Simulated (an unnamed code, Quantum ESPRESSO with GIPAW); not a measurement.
# From a shielding tensor to span, skew and asymmetry: 13C in CO2

A GIPAW calculation (LDA, plane-wave PAW, Quantum ESPRESSO with GIPAW in a patched development version; no macroscopic shape term) gives this shielding tensor, in ppm and Cartesian axes, for one C site of CO2 (atom 5; CO2; site symmetry 2/m):

```
    -81.24        0.00        0.00
      0.00      143.51      167.66
      0.00      169.08       44.51
```

The cell is the Cmce form of a database entry, atoms relaxed, static and at 0 K.

Reference lines, from the same functional and files: 13C: δ = (159.6 − σ) / 1.019, zero at TMS, fitted to 5 measured values, from C, Li2CO3, MgCO3, Na2CO3 and SiC, with a scatter of 0.55 ppm r.m.s., on σ without the shape term. Kinds of site that fitted badly were split off after the misses were seen, so the scatter is that of the points kept.

**Task.** Find the isotropic shielding, the principal values, span and skew, and the reduced anisotropy and asymmetry, and turn them into shifts.

1. The isotropic value is a third of the trace: (-81.24 + 143.51 + 44.51) / 3 = 35.6 ppm.

2. Line positions depend to first order on the symmetric part alone, (σ + σᵀ)/2. The antisymmetric part, at most 0.7 ppm here, drops out. Less the isotropic value, the symmetric part is

```
   -116.83        0.00        0.00
      0.00      107.92      168.37
      0.00      168.37        8.92
```

3. For this traceless matrix D, let p = tr(D²)/6 = 13679 and q = det(D)/2 = 1599811. With φ = arccos(q / p^(3/2)) / 3 = 0.03°, the eigenvalues are 2√p cos(φ + 120°·m): 233.9, -116.8 and -117.1. So σ11 = -81.5, σ22 = -81.2 and σ33 = 269.5 ppm.

4. Span Ω = σ33 − σ11 = 351.0 ppm. Skew κ = 3(σ_iso − σ22)/Ω = 1.00.

5. In the Haeberlen order, zz is the value farthest from σ_iso (269.5), yy the nearest (-81.2). The reduced anisotropy is σ_zz − σ_iso = 233.9 ppm and η = (σ_yy − σ_xx)/(σ_zz − σ_iso) = 0.00.

6. On the shift scale δ = (159.6 − σ) / 1.019: δ_iso = 121.7 ppm, δ11 = 236.6, δ22 = 236.4, δ33 = -107.8 ppm. From the shielding alone, a static powder pattern of a rigid site has its edges at δ11 and δ33 and its peak at δ22. The line's scatter, 0.55 ppm, is the least error to expect on δ_iso.

Wall times in the study that this comes from, which may hold more runs than are used here (LDA, CO2, 6 atoms, k-mesh 5×5×3, cutoff 55 Ry), all on 2 MPI ranks of Arm Neoverse V2, shared host:

| program | run | wall time |
| --- | --- | --- |
| Quantum ESPRESSO's pw.x | SCF | 44 s |
| Quantum ESPRESSO's gipaw.x | NMR shieldings | 3.4 min |

Each time is that of one step. Some steps read the files of earlier runs, which need not all be listed here.

[Banner, clock, file and message-heading lines were taken out of the pw.x and gipaw.x logs.]

[Logs are printed without paths, hosts, clocks, repeated set-up lines and the standing remarks that a program may print on its own settings, such as how far it seeks lower states.]

[Hosts, paths, dates, database ids (printed as entryN), source tags and the programs' standing remarks are cut or masked in the printed files.]

[This study's Quantum ESPRESSO runs used a patched development version (8.0dev).]
